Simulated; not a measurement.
# P_Zn in ZnP2O6 (C2/c), charge +3

Aim: the structure, spin and electronic states of P_Zn in ZnP2O6 (C2/c) with charge +3. The model is a cell of 72 host atoms with 1 Zn taken out and 1 P put in.

Program: an electronic-structure code. Level of theory: plane-wave PAW DFT, PBEsol; relaxation and single points of a defect supercell at fixed charge in a uniform background. Results are calculated unless marked as measured.

### 1. The starting structure

The cell holds 72 atoms: 7 Zn, 17 P and 48 O. Its edges and angles: a = 10.196 Å, b = 9.464 Å, c = 13.214 Å, α = 50.2°, β = 61.9°, γ = 84.4°. It derives from ZnP2O6 (space group C2/c). Nearest the centre at fractional (0.684, 0.566, 0.434): P3 at 0.00 Å, O28 at 2.00 Å, O31 at 2.00 Å, O68 at 2.04 Å, O71 at 2.04 Å, O45 at 2.22 Å, O43 at 2.22 Å, P24 at 3.13 Å. The cell carries charge +3.

Screening for the image-charge correction: ε∞ = (2.92, 3.00, 2.95), ε0 = principal values (6.01, 7.97, 7.97), from a response run on this crystal (DFPT, PBEsol) at that run's own cell.

The cell's shortest repeat is 9.5 Å.

### 2. Geometry, PBEsol

Random displacements of about 0.05 Å break the site symmetry at the start, so that the relaxation can reach a distorted minimum if there is one. Forces are taken at one point at (¼, ¼, ¼). The cell holds 3 electrons fewer than the neutral one, with a uniform background that keeps it neutral on the whole.

A first try with fixed occupations did not converge (80 cycles in all, 61 s). This run has a Fermi–Dirac width of 0.01 eV.

The input, qp3.relax_smeared/input.yaml:

```yaml
crystal:
  lattice:
    - [-1.57311879, 8.88955154, 4.73855647]
    - [8.20324943, 0.0, 4.7203215]
    - [9.77636822, 8.88955154, -0.01823498]
  atoms:
    - { symbol: Zn, position: [0.18413438, 0.06586562, 0.43413438] }
    - { symbol: Zn, position: [0.18413438, 0.06586562, 0.93413438] }
    - { symbol: Zn, position: [0.68413438, 0.56586562, 0.43413438] }
    - { symbol: Zn, position: [0.68413438, 0.56586562, 0.93413438] }
    - { symbol: Zn, position: [0.31586562, 0.43413438, 0.06586562] }
    - { symbol: Zn, position: [0.31586562, 0.43413438, 0.56586562] }
    - { symbol: Zn, position: [0.81586562, 0.93413438, 0.06586562] }
    - { symbol: Zn, position: [0.81586562, 0.93413438, 0.56586562] }
    - { symbol: P, position: [0.21996012, 0.02428816, 0.1899619] }
    - { symbol: P, position: [0.21996012, 0.02428816, 0.6899619] }
    - { symbol: P, position: [0.71996012, 0.52428816, 0.1899619] }
    - { symbol: P, position: [0.71996012, 0.52428816, 0.6899619] }
    - { symbol: P, position: [0.4399619, 0.81578982, 0.46996012] }
    - { symbol: P, position: [0.4399619, 0.81578982, 0.96996012] }
    - { symbol: P, position: [0.9399619, 0.31578982, 0.46996012] }
    - { symbol: P, position: [0.9399619, 0.31578982, 0.96996012] }
    - { symbol: P, position: [0.28003988, 0.47571184, 0.3100381] }
    - { symbol: P, position: [0.28003988, 0.47571184, 0.8100381] }
    - { symbol: P, position: [0.78003988, 0.97571184, 0.3100381] }
    - { symbol: P, position: [0.78003988, 0.97571184, 0.8100381] }
    - { symbol: P, position: [0.0600381, 0.68421018, 0.03003988] }
    - { symbol: P, position: [0.0600381, 0.68421018, 0.53003988] }
    - { symbol: P, position: [0.5600381, 0.18421018, 0.03003988] }
    - { symbol: P, position: [0.5600381, 0.18421018, 0.53003988] }
    - { symbol: O, position: [0.14922367, 0.0433204, 0.10707653] }
    - { symbol: O, position: [0.14922367, 0.0433204, 0.60707653] }
    - { symbol: O, position: [0.64922367, 0.5433204, 0.10707653] }
    - { symbol: O, position: [0.64922367, 0.5433204, 0.60707653] }
    - { symbol: O, position: [0.35707653, 0.95037941, 0.39922367] }
    - { symbol: O, position: [0.35707653, 0.95037941, 0.89922367] }
    - { symbol: O, position: [0.85707653, 0.45037941, 0.39922367] }
    - { symbol: O, position: [0.85707653, 0.45037941, 0.89922367] }
    - { symbol: O, position: [0.35077633, 0.4566796, 0.39292347] }
    - { symbol: O, position: [0.35077633, 0.4566796, 0.89292347] }
    - { symbol: O, position: [0.85077633, 0.9566796, 0.39292347] }
    - { symbol: O, position: [0.85077633, 0.9566796, 0.89292347] }
    - { symbol: O, position: [0.14292347, 0.54962059, 0.10077633] }
    - { symbol: O, position: [0.14292347, 0.54962059, 0.60077633] }
    - { symbol: O, position: [0.64292347, 0.04962059, 0.10077633] }
    - { symbol: O, position: [0.64292347, 0.04962059, 0.60077633] }
    - { symbol: O, position: [0.19737734, 0.14712822, 0.22947684] }
    - { symbol: O, position: [0.19737734, 0.14712822, 0.72947684] }
    - { symbol: O, position: [0.69737734, 0.64712822, 0.22947684] }
    - { symbol: O, position: [0.69737734, 0.64712822, 0.72947684] }
    - { symbol: O, position: [0.47947684, 0.6760176, 0.44737734] }
    - { symbol: O, position: [0.47947684, 0.6760176, 0.94737734] }
    - { symbol: O, position: [0.97947684, 0.1760176, 0.44737734] }
    - { symbol: O, position: [0.97947684, 0.1760176, 0.94737734] }
    - { symbol: O, position: [0.09663666, 0.44198595, 0.40989306] }
    - { symbol: O, position: [0.09663666, 0.44198595, 0.90989306] }
    - { symbol: O, position: [0.59663666, 0.94198595, 0.40989306] }
    - { symbol: O, position: [0.59663666, 0.94198595, 0.90989306] }
    - { symbol: O, position: [0.15989306, 0.80148433, 0.34663666] }
    - { symbol: O, position: [0.15989306, 0.80148433, 0.84663666] }
    - { symbol: O, position: [0.65989306, 0.30148433, 0.34663666] }
    - { symbol: O, position: [0.65989306, 0.30148433, 0.84663666] }
    - { symbol: O, position: [0.40336334, 0.05801405, 0.09010694] }
    - { symbol: O, position: [0.40336334, 0.05801405, 0.59010694] }
    - { symbol: O, position: [0.90336334, 0.55801405, 0.09010694] }
    - { symbol: O, position: [0.90336334, 0.55801405, 0.59010694] }
    - { symbol: O, position: [0.34010694, 0.69851567, 0.15336334] }
    - { symbol: O, position: [0.34010694, 0.69851567, 0.65336334] }
    - { symbol: O, position: [0.84010694, 0.19851567, 0.15336334] }
    - { symbol: O, position: [0.84010694, 0.19851567, 0.65336334] }
    - { symbol: O, position: [0.02052316, 0.8239824, 0.05262266] }
    - { symbol: O, position: [0.02052316, 0.8239824, 0.55262266] }
    - { symbol: O, position: [0.52052316, 0.3239824, 0.05262266] }
    - { symbol: O, position: [0.52052316, 0.3239824, 0.55262266] }
    - { symbol: O, position: [0.30262266, 0.35287178, 0.27052316] }
    - { symbol: O, position: [0.30262266, 0.35287178, 0.77052316] }
    - { symbol: O, position: [0.80262266, 0.85287178, 0.27052316] }
    - { symbol: O, position: [0.80262266, 0.85287178, 0.77052316] }
  supercell: [1, 1, 1]
  defects: [{ substitution: { at: 2, symbol: P } }]
total_charge: 3
basis:
  ecutwfc: 420
  xc_grid: 2
hamiltonian:
  xc: pbesol
kpoints:
  mp_grid: { grid: [1, 1, 1], shift: [0.25, 0.25, 0.25] }
scf:
  occupations: { method: fermi_dirac, width: 0.01 }
  max_iter: 80
output:
  forces: true
  charged_corrections:
    epsilon: [2.92, 3.0, 2.95]
    static_epsilon: [[6.07, 0.0, -0.33], [0.0, 7.97, 0.0], [-0.33, 0.0, 7.91]]
relax:
  f_tol: 0.02
  max_steps: 80
  random_displacement: { amplitude: 0.05, seed: 4689 }
checkpoint:
  write: "../qp3.relax_smeared.run"
  compress: false
  write_wavefunctions: true
  write_every: 100000
```

Started as:

```console
dft run input.yaml --threads 4 --pin off --max-ram 7536MiB --backend cpu --events-out ev --progress --plain --runs-dir out
```

Numbers of over 12 decimals in the logs are rounded to 6 here.

The log of the run:

```text
[... repeated set-up lines and file paths are left out, and long positions are rounded to six places ...]
Engine: dft, aarch64-unknown-linux-gnu
Pseudopotentials: kind: paw
Pseudopotential: Zn, paw, valence charge 12, recommended cutoff 420 eV (normal), Zn.paw
Pseudopotential: P, paw, valence charge 5, recommended cutoff 420 eV (normal), P.paw
Pseudopotential: O, paw, valence charge 6, recommended cutoff 420 eV (normal), O.paw
Functional definition: PBEsol
  exchange = pbesol_x
  correlation = pbesol_c
Crystal: 72 atoms, lattice volume = 823.122 Å³
Basis set: ecut = 420 eV, 16069 PW (Γ), exchange–correlation on 144×128×180 points (8 copies of the dense FFT grid, shifted against one another)
Bands: 299, of which v1, the nominal top of the filled ones, is band 227 counted from 1 (226 counted from 0)
Symmetry: 1 space group operations
k-points: 1
Non-local potential: Zn, projectors of the file, l = 0: 2, l = 1: 2, l = 2: 3, l = 3: 1
Non-local potential: P, projectors of the file, l = 0: 2, l = 1: 2, l = 2: 2
Non-local potential: O, projectors of the file, l = 0: 2, l = 1: 2, l = 2: 1
PAW form: soft (Blöchl's): semilocal exchange-correlation on the pseudo side does not see the compensation charge
PAW frozen core: Zn, regenerated for the run's functional, and the local potential with it (the file was generated under x = pbe(κ = 0.804, μ = 0.219515), c = pbe(β = 0.066725))
PAW frozen core: P, regenerated for the run's functional, and the local potential with it (the file was generated under x = pbe(κ = 0.804, μ = 0.219515), c = pbe(β = 0.066725))
PAW frozen core: O, regenerated for the run's functional, and the local potential with it (the file was generated under x = pbe(κ = 0.804, μ = 0.219515), c = pbe(β = 0.066725))
PAW one-centre angular grid: Zn, 590 points (default); XC on 64 Gauss nodes
PAW one-centre angular grid: P, 110 points (default); XC on 64 Gauss nodes
PAW one-centre angular grid: O, 110 points (default); XC on 64 Gauss nodes
Initial density: superposition of atomic densities (neutral atoms scaled as one to the charged cell's electrons: chi_scale 0, normalization atom), corrected by the library's trained network
Initial wavefunctions: pseudopotential atomic-orbital guess
Functional: x = pbesol(κ = 0.804, μ = 0.123457), c = pbesol(β = 0.046)
SCF iter   1: F=—  HF=-62505.645268 eV  |F-HF|=—  |Δ(HF+E_count)|=         —  Δρ=2.19e-2  dr2=8.65e0  ethr=1.77e-3  ⟨swp⟩=7.0  Hψ=1507  notcnv=0  defer=33
preconditioner: auto → Resta (q_TF=auto, 2.471 Å⁻¹)  ε∞=4.0  [insulator: Δε(μ)=0.418 eV  Ē_g=15.801 eV  σ=0.010 eV  W_gap=1.00  n_scr=192 (ndim 8)  ℏωp=27.6 eV  f_vac=0.100  D(μ)=0.00/eV (n_scr^D=0)  ε∞_Penn≈4.0]
SCF iter   2: F=—  HF=-62504.929929 eV  |F-HF|=—  |Δ(HF+E_count)|=   7.15e-1  Δρ=1.97e-2  dr2=4.69e0  ethr=1.77e-3  ⟨swp⟩=3.0  Hψ=531  notcnv=0  defer=67
SCF iter   3: F=—  HF=-62504.545145 eV  |F-HF|=—  |Δ(HF+E_count)|=   3.85e-1  Δρ=1.67e-2  dr2=3.51e0  ethr=1.03e-3  ⟨swp⟩=3.0  Hψ=349  notcnv=0  defer=67
SCF iter   4: F=—  HF=-62504.405098 eV  |F-HF|=—  |Δ(HF+E_count)|=   1.40e-1  Δρ=1.33e-2  dr2=2.29e0  ethr=7.74e-4  ⟨swp⟩=2.0  Hψ=347  notcnv=0  defer=67
SCF iter   5: F=—  HF=-62504.314569 eV  |F-HF|=—  |Δ(HF+E_count)|=   9.05e-2  Δρ=1.08e-2  dr2=1.46e0  ethr=5.03e-4  ⟨swp⟩=3.0  Hψ=237  notcnv=0  defer=67
SCF iter   6: F=—  HF=-62504.263920 eV  |F-HF|=—  |Δ(HF+E_count)|=   5.06e-2  Δρ=1.11e-2  dr2=1.01e0  ethr=3.22e-4  ⟨swp⟩=2.0  Hψ=297  notcnv=0  defer=67
SCF iter   7: F=—  HF=-62504.224340 eV  |F-HF|=—  |Δ(HF+E_count)|=   3.96e-2  Δρ=5.37e-3  dr2=2.65e-1  ethr=2.23e-4  ⟨swp⟩=2.0  Hψ=345  notcnv=0  defer=67
SCF iter   8: F=—  HF=-62504.255563 eV  |F-HF|=—  |Δ(HF+E_count)|=   3.12e-2  Δρ=8.84e-3  dr2=9.30e-1  ethr=5.83e-5  ⟨swp⟩=4.0  Hψ=420  notcnv=0  defer=67  recentre
SCF iter   9: F=—  HF=-62504.211496 eV  |F-HF|=—  |Δ(HF+E_count)|=   4.41e-2  Δρ=3.73e-3  dr2=1.67e-1  ethr=5.83e-5  ⟨swp⟩=2.0  Hψ=236  notcnv=0  defer=67
SCF iter  10: F=—  HF=-62504.208584 eV  |F-HF|=—  |Δ(HF+E_count)|=   2.91e-3  Δρ=3.09e-3  dr2=9.71e-2  ethr=3.68e-5  ⟨swp⟩=2.0  Hψ=233  notcnv=0  defer=67
SCF iter  11: F=—  HF=-62504.203837 eV  |F-HF|=—  |Δ(HF+E_count)|=   4.75e-3  Δρ=1.76e-3  dr2=3.33e-2  ethr=2.14e-5  ⟨swp⟩=2.0  Hψ=236  notcnv=0  defer=67
SCF iter  12: F=—  HF=-62504.202453 eV  |F-HF|=—  |Δ(HF+E_count)|=   1.38e-3  Δρ=1.30e-3  dr2=1.77e-2  ethr=7.33e-6  ⟨swp⟩=2.0  Hψ=236  notcnv=0  defer=67
SCF iter  13: F=—  HF=-62504.201121 eV  |F-HF|=—  |Δ(HF+E_count)|=   1.33e-3  Δρ=9.54e-4  dr2=9.76e-3  ethr=3.89e-6  ⟨swp⟩=2.0  Hψ=293  notcnv=0  defer=67
SCF iter  14: F=—  HF=-62504.200292 eV  |F-HF|=—  |Δ(HF+E_count)|=   8.28e-4  Δρ=6.45e-4  dr2=3.64e-3  ethr=2.15e-6  ⟨swp⟩=2.0  Hψ=300  notcnv=0  defer=67
SCF iter  15: F=—  HF=-62504.199981 eV  |F-HF|=—  |Δ(HF+E_count)|=   3.11e-4  Δρ=4.06e-4  dr2=1.53e-3  ethr=8.03e-7  ⟨swp⟩=2.0  Hψ=233  notcnv=0  defer=67
SCF iter  16: F=—  HF=-62504.199856 eV  |F-HF|=—  |Δ(HF+E_count)|=   1.25e-4  Δρ=2.93e-4  dr2=7.73e-4  ethr=3.37e-7  ⟨swp⟩=2.0  Hψ=233  notcnv=0  defer=67
SCF iter  17: F=—  HF=-62504.199788 eV  |F-HF|=—  |Δ(HF+E_count)|=   6.83e-5  Δρ=2.04e-4  dr2=3.60e-4  ethr=1.70e-7  ⟨swp⟩=2.0  Hψ=233  notcnv=0  defer=67
SCF iter  18: F=—  HF=-62504.199766 eV  |F-HF|=—  |Δ(HF+E_count)|=   2.14e-5  Δρ=1.40e-4  dr2=1.70e-4  ethr=7.94e-8  ⟨swp⟩=2.0  Hψ=233  notcnv=0  defer=67
SCF iter  19: F=—  HF=-62504.199754 eV  |F-HF|=—  |Δ(HF+E_count)|=   1.26e-5  Δρ=1.08e-4  dr2=1.01e-4  ethr=3.74e-8  ⟨swp⟩=2.0  Hψ=288  notcnv=0  defer=67
SCF iter  20: F=—  HF=-62504.199744 eV  |F-HF|=—  |Δ(HF+E_count)|=   9.91e-6  Δρ=6.03e-5  dr2=3.17e-5  ethr=2.23e-8  ⟨swp⟩=2.0  Hψ=381  notcnv=0  defer=67
SCF iter  21: F=—  HF=-62504.199741 eV  |F-HF|=—  |Δ(HF+E_count)|=   2.57e-6  Δρ=4.23e-5  dr2=1.56e-5  ethr=6.98e-9  ⟨swp⟩=2.0  Hψ=386  notcnv=0  defer=67
SCF iter  22: F=-62504.199733 eV  HF=-62504.199740 eV  |F-HF|=6.58e-6  |Δ(HF+E_count)|=   1.41e-6  Δρ=2.77e-5  dr2=7.35e-6  ethr=2.20e-9  ⟨swp⟩=4.0  Hψ=823  notcnv=0
SCF 1 converged in 22 iterations: F = -62504.199733 eV  dr2 = 7.35e-6
  greatest PAW one-centre occupation: 0.992 electrons in one spin orbital (limit 2), on the Zn atom at site 6 (counted from 0), in its partial waves of l = 2
relax step   1: F+E_penalty+E_count = -62504.19973327 eV  Δ(F+E_penalty+E_count) = +0.000e0 eV  max|allowed force component| = 7.249e0 eV/Å  Δτ_max = 0.0000 Å  (22 SCF iters, dr2 threshold 1.00e-5 eV, accepted)
[... the SCF cycles and remarks between the steps are left out from here to the last step ...]
relax step   2: F+E_penalty+E_count = -62506.15171461 eV  Δ(F+E_penalty+E_count) = -1.952e0 eV  max|allowed force component| = 4.872e0 eV/Å  Δτ_max = 0.0692 Å  (13 SCF iters, dr2 threshold 1.00e-4 eV, accepted)
relax step   3: F+E_penalty+E_count = -62509.37919952 eV  Δ(F+E_penalty+E_count) = -3.227e0 eV  max|allowed force component| = 2.783e0 eV/Å  Δτ_max = 0.2000 Å  (8 SCF iters, dr2 threshold 1.00e-4 eV, accepted)
relax step   4: F+E_penalty+E_count = -62510.43132133 eV  Δ(F+E_penalty+E_count) = -1.052e0 eV  max|allowed force component| = 2.640e0 eV/Å  Δτ_max = 0.1948 Å  (7 SCF iters, dr2 threshold 1.00e-4 eV, accepted)
relax step   5: F+E_penalty+E_count = -62510.95590261 eV  Δ(F+E_penalty+E_count) = -5.246e-1 eV  max|allowed force component| = 8.849e-1 eV/Å  Δτ_max = 0.0716 Å  (6 SCF iters, dr2 threshold 1.00e-4 eV, accepted)
relax step   6: F+E_penalty+E_count = -62510.97570468 eV  Δ(F+E_penalty+E_count) = -1.980e-2 eV  max|allowed force component| = 7.391e-1 eV/Å  Δτ_max = 0.2000 Å  (7 SCF iters, dr2 threshold 8.80e-5 eV, accepted)
relax step   7: F+E_penalty+E_count = -62511.20581881 eV  Δ(F+E_penalty+E_count) = -2.301e-1 eV  max|allowed force component| = 3.261e-1 eV/Å  Δτ_max = 0.0794 Å  (7 SCF iters, dr2 threshold 6.14e-5 eV, accepted)
relax step   8: F+E_penalty+E_count = -62511.23426343 eV  Δ(F+E_penalty+E_count) = -2.844e-2 eV  max|allowed force component| = 1.817e-1 eV/Å  Δτ_max = 0.0356 Å  (6 SCF iters, dr2 threshold 2.07e-5 eV, accepted)
relax step   9: F+E_penalty+E_count = -62511.25156691 eV  Δ(F+E_penalty+E_count) = -1.730e-2 eV  max|allowed force component| = 1.295e-1 eV/Å  Δτ_max = 0.0155 Å  (6 SCF iters, dr2 threshold 6.43e-6 eV, accepted)
relax step  10: F+E_penalty+E_count = -62511.26051636 eV  Δ(F+E_penalty+E_count) = -8.949e-3 eV  max|allowed force component| = 1.325e-1 eV/Å  Δτ_max = 0.0832 Å  (7 SCF iters, dr2 threshold 5.21e-6 eV, accepted)
relax step  11: F+E_penalty+E_count = -62511.23029135 eV  Δ(F+E_penalty+E_count) = +3.023e-2 eV  max|allowed force component| = 5.460e-1 eV/Å  Δτ_max = 0.1036 Å  (7 SCF iters, dr2 threshold 8.93e-6 eV, rejected (line search))
relax step  12: F+E_penalty+E_count = -62511.25397010 eV  Δ(F+E_penalty+E_count) = +6.546e-3 eV  max|allowed force component| = 3.020e-1 eV/Å  Δτ_max = 0.0518 Å  (9 SCF iters, rejected (line search))
relax step  13: F+E_penalty+E_count = -62511.26900532 eV  Δ(F+E_penalty+E_count) = -8.489e-3 eV  max|allowed force component| = 9.110e-2 eV/Å  Δτ_max = 0.0257 Å  (9 SCF iters, accepted)
relax step  14: F+E_penalty+E_count = -62511.27015311 eV  Δ(F+E_penalty+E_count) = -1.148e-3 eV  max|allowed force component| = 1.383e-2 eV/Å  Δτ_max = 0.0138 Å  (5 SCF iters, dr2 threshold 3.92e-6 eV, accepted)
iter 1 solved again at ethr=5.59e-10 eV; its pass at ethr=3.10e-3 eV (dr2=2.54e-6 eV) is discarded
SCF iter   1: F=—  HF=-62511.270174 eV  |F-HF|=—  |Δ(HF+E_count)|=         —  Δρ=1.80e-5  dr2=2.54e-6  ethr=5.59e-10  ⟨swp⟩=1.0  Hψ=830  notcnv=0  defer=64
SCF iter   2: F=—  HF=-62511.270154 eV  |F-HF|=—  |Δ(HF+E_count)|=   1.96e-5  Δρ=7.39e-6  dr2=6.30e-7  ethr=5.59e-10  ⟨swp⟩=2.0  Hψ=413  notcnv=0  defer=64
SCF iter   3: F=—  HF=-62511.270154 eV  |F-HF|=—  |Δ(HF+E_count)|=   1.24e-7  Δρ=4.33e-6  dr2=2.40e-7  ethr=1.39e-10  ⟨swp⟩=3.0  Hψ=461  notcnv=0  defer=64
SCF iter   4: F=-62511.270154 eV  HF=-62511.270154 eV  |F-HF|=4.78e-8  |Δ(HF+E_count)|=   1.40e-7  Δρ=2.59e-6  dr2=3.77e-8  ethr=2.20e-11  ⟨swp⟩=5.0  Hψ=960  notcnv=0
SCF 15 converged in 4 iterations: F = -62511.270154 eV  dr2 = 3.77e-8
relax step  15: F+E_penalty+E_count = -62511.27015416 eV  Δ(F+E_penalty+E_count) = -1.046e-6 eV  max|allowed force component| = 1.407e-2 eV/Å  Δτ_max = 0.0000 Å  (4 SCF iters, accepted)
NSCF: frozen V_eff on 1 k-points
the band table was solved once a step of the walk had ended and its energy, with any forces and stress, was formed, with the checks that follow a solve (1326 applications of the Hamiltonian). They found nothing against the state; [...]
SCF converged after 4 iterations
Free energy (F): -62511.270154 eV
Harris-Foulkes:  -62511.270154 eV  (|F-HF|=4.78e-8)
Internal energy: -62511.270154 eV  (E = F + TS)
E sigma→0 (E₀):  -62511.270154 eV
Fermi energy:    6.239963 eV
--- Per-component energies (eV) ---
  E_band       = -1229.664000
  E_kinetic    = 10688.325553
  E_local      = -36425.983951  (includes V_loc(G=0)·N_el)
  E_nonlocal   = 7196.733931
  E_hartree    = 13956.779991
  E_xc         = -5470.163224
  E_vxc        = -5870.022346  (∫ρ·V_xc dr)
  E_paw        = -29341.905559  (= ΣΔE_a)
  E_vpaw       = -4732.400118  (= ΣTr[D̂ρ^β])
  E_aug_tail   = 0.117103  (compensation charges beyond the density's cutoff)
  E_ewald      = -23123.232936
  E_core_change = 8.058937  (= ΣΔE_core)
  E_smearing   = -0.000000  (= −TS)
  E_closure    = 0.000000  (closes the sum)
  E_deformation_potential = 38.433872  (in the stress; not in F)
  Σ components = -62511.270154   (vs F -62511.270154, Δ=0.00e0)
--- Forces (eV/Å), atoms counted from 1 ---
  atom   1  Zn    -0.00181935     0.00019002    -0.00432902
  atom   2  Zn     0.00108523     0.00440564     0.00110756
  atom   3  P     -0.00148738    -0.00338155     0.00211633
  [... 2 atoms left out ...]
  atom   6  Zn    -0.01407395     0.00439219    -0.00373525
  [... 12 atoms left out ...]
  atom  19  P     -0.00190679     0.00074597     0.00248547
  [... 4 atoms left out ...]
  atom  24  P      0.00077685    -0.00339160     0.00286953
  [... 3 atoms left out ...]
  atom  28  O      0.00091991    -0.00408949     0.00077651
  [... 2 atoms left out ...]
  atom  31  O     -0.00241557     0.00122659     0.00116444
  [... 11 atoms left out ...]
  atom  43  O      0.00140086    -0.00175033    -0.00211995
  [... 1 atom left out ...]
  atom  45  O     -0.00303090    -0.00137873    -0.00822714
  [... 22 atoms left out ...]
  atom  68  O     -0.00438129     0.00196567     0.00777049
  [... 2 atoms left out ...]
  atom  71  O     -0.00048004     0.00934081    -0.00489320
  [... 1 atom left out ...]
  max |Σ_I F_I| component: 2.24e-5 eV/Å
--- Charged-cell corrections in eV (Makov–Payne, q = +3.000 e, ε = [[6.070, 0.000, -0.330], [0.000, 7.970, 0.000], [-0.330, 0.000, 7.910]]) ---
  F (periodic)     = -62511.270154  (uncorrected; the corrections below are reported, never added to it)
  E_corr1          = +2.714160  (monopole, q²α_M/2ε̄L, of the cell on which ε is isotropic)
  F Makov-Payne    = -62508.555994  (F + E_corr1; no measured alignment; for a localised charge, not one spread in a band: unchecked)
  no potential alignment in this run, which stands beside a crystal: run the host's input off dft write-host-input, and read the two finished runs by dft place-levels (neither reads a slab, a wire or a sheet, whose cell leaves a vacuum)
--- Band table (eV) ---
  k-point 0: bands = ["-17.9657", "-17.6227", "-17.2469", "-17.0819", [... 291 left out ...] "15.2601", "15.3080", "15.3539", "15.3937"]
--- Relaxed structure (15 steps of the walk, 13 accepted, 0 SCFs on fresh bases) ---
  F+E_penalty+E_count = -62511.27015416 eV   max|allowed force component| = 1.407e-2 eV/Å
  atoms:
    - { symbol: Zn, position: [0.209746, 0.060677, 0.423129] }
    - { symbol: Zn, position: [0.190578, 0.059276, 0.941346] }
    - { symbol: P, position: [0.679878, 0.569858, 0.430608] }
    [... 2 atoms left out ...]
    - { symbol: Zn, position: [0.271806, 0.421029, 0.586113] }
    [... 12 atoms left out ...]
    - { symbol: P, position: [0.787698, 0.957756, 0.318244] }
    [... 4 atoms left out ...]
    - { symbol: P, position: [0.567269, 0.186485, 0.538479] }
    [... 3 atoms left out ...]
    - { symbol: O, position: [0.653858, 0.524077, 0.587259] }
    [... 2 atoms left out ...]
    - { symbol: O, position: [0.836736, 0.485068, 0.404205] }
    [... 11 atoms left out ...]
    - { symbol: O, position: [0.701601, 0.636234, 0.260024] }
    [... 1 atom left out ...]
    - { symbol: O, position: [0.508860, 0.652165, 0.452880] }
    [... 22 atoms left out ...]
    - { symbol: O, position: [0.549337, 0.349552, 0.545313] }
    [... 2 atoms left out ...]
    - { symbol: O, position: [0.794472, 0.805996, 0.300145] }
    [... 1 atom left out ...]
```

The job ended after 3.7 min (4 threads of Arm Neoverse V1, shared host; peak memory 1.7 GiB).

[end of part 1 of 2]

[Logs are printed without paths, hosts, clocks, repeated set-up lines and the standing remarks that a program may print on its own settings, such as how far it seeks lower states.]

[Hosts, paths, dates, database ids (printed as entryN), source tags and the programs' standing remarks are cut or masked in the printed files.]

[A defect's name tells the site on which it was built; relaxed atoms can leave that site.]

[For some hosts the program warned that the k-mesh of the response run may be too coarse for force constants and the static dielectric constant; such warnings are not shown here.]
